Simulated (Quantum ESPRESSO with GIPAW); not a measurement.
# 17O shielding of SiO2 under strain

GIPAW runs (PBEsol, plane-wave PAW from pslibrary 1.0.0 recipes, cutoffs 55 and 330 Ry, one 5×5×4 mesh for all shielding runs; Quantum ESPRESSO with GIPAW, a patched development version; no spin-orbit coupling, no macroscopic shape term) on SiO2, space group P3_221 before straining. The cell below is strained in the basal plane, with the c axis held, and the atoms are relaxed in pw.x at each strain, zero included.

```
CELL_PARAMETERS angstrom
4.91636 0.00000 0.00000
-2.45818 4.25769 0.00000
0.00000 0.00000 5.40840
ATOMIC_POSITIONS crystal
Si 0.53344 0.53344 0.00000
Si 0.00000 0.46656 0.33333
Si 0.46656 0.00000 0.66667
O 0.58882 0.86161 0.88560
O 0.13839 0.72721 0.55226
O 0.27279 0.41118 0.21893
O 0.86161 0.58882 0.11440
O 0.72721 0.13839 0.44774
O 0.41118 0.27279 0.78107
```

The cell is an entry of the Crystallography Open Database; it need not be the form that is stable at ambient conditions.

The bonds are those of O (atom 4; bridging Si-O-Si, 142°). One row is withheld.

```tsv
strain (%)	mean bond (Å)	σ_iso Si (ppm)	σ_iso O (ppm)	span O (ppm)
-1.5	1.6205	?	?	?
-1.125	1.6207	422.97	199.82	72.8
-0.75	1.6208	423.75	200.41	73.7
0	1.6211	425.41	201.56	75.4
+0.375	1.6213	426.17	202.05	76.2
+0.75	1.6214	426.99	202.55	77.0
+1.5	1.6217	428.76	203.55	78.8
```

**Task.** Fit σ_iso of O against strain, judge whether a straight line is enough, and predict the withheld row at -1.5 %.

1. With n = 6: Σx = 0.750, Σy = 1209.94, Σx² = 4.7812, Σxy = 157.901.

2. Slope b = (nΣxy − ΣxΣy)/(nΣx² − (Σx)²) = 1.42 ppm per %, intercept a = (Σy − bΣx)/n = 201.48 ppm.

3. Residuals (run less line), in the order of the table: -0.06, -0.00, +0.08, +0.04, +0.01, -0.06 ppm. They bend in one sense; the largest is 2.2 % of the range of σ, so a quadratic term is needed: σ = 201.53 + 1.441 x − 0.067 x², with residuals of 0.03 ppm or less.

4. At -1.5 % (outside the fitted range) the line gives 199.35 ppm and the parabola 199.22 ppm.

5. The run gives:

```tsv
strain (%)	mean bond (Å)	σ_iso Si (ppm)	σ_iso O (ppm)	span O (ppm)
-1.5	1.6205	422.14	199.15	72.0
```

Prediction less run: the line misses by +0.20 ppm, the parabola by +0.07 ppm. By the parabola, a strain of +1 % changes σ of O by +1.37 ppm and one of −1 % by -1.51 ppm; the mean slope is +1.42 ppm per %. The shift moves the opposite way, scaled by the slope of a reference line. Over the table σ of Si goes from 422.14 to 428.76 ppm. Zero strain is the database's lattice with relaxed atoms, not this functional's rest cell, and neither cutoff nor mesh was tested for the slopes. The omitted shape term, common to all sites, changes with strain too. This build of gipaw.x prints that it is not audited and that its numbers are no references by themselves. The relaxations ran on cheaper settings and stop at small residual forces, which adds noise that small residuals can't be told from. 17O is quadrupolar, so a real line also moves with the field gradient, which is not computed here. pw.x warned of eigenvalues not converged in some cycles of these runs, which then met the threshold.

Measured cost of this study's runs, whether or not they are used above (PBEsol, SiO2, 9 atoms), all on 4 MPI ranks of Arm Neoverse V2, shared host:

| program | run | k-mesh | cutoff | runs | wall time |
| --- | --- | --- | --- | --- | --- |
| Quantum ESPRESSO's pw.x | SCF | 5×5×4 | 55 Ry | 8 | 52 s to 1.8 min each |
| Quantum ESPRESSO's pw.x | relaxation of atoms | 4×4×3 | 50 Ry | 1 | 3.2 min |
| Quantum ESPRESSO's gipaw.x | NMR shieldings | 5×5×4 | 55 Ry | 7 | 5.7 to 5.9 min each |
| Quantum ESPRESSO's pw.x | relaxation of atoms | 5×5×4 | 50 Ry | 6 | 3.9 to 5.7 min each |

Each time is that of one step. Some steps read the files of earlier runs, which need not all be listed here.

[Banner, clock, file and message-heading lines were taken out of the pw.x and gipaw.x logs.]

[Logs are printed without paths, hosts, clocks, repeated set-up lines and the standing remarks that a program may print on its own settings, such as how far it seeks lower states.]

[Hosts, paths, dates, database ids (printed as entryN), source tags and the programs' standing remarks are cut or masked in the printed files.]

[This study's Quantum ESPRESSO runs used a patched development version (8.0dev).]
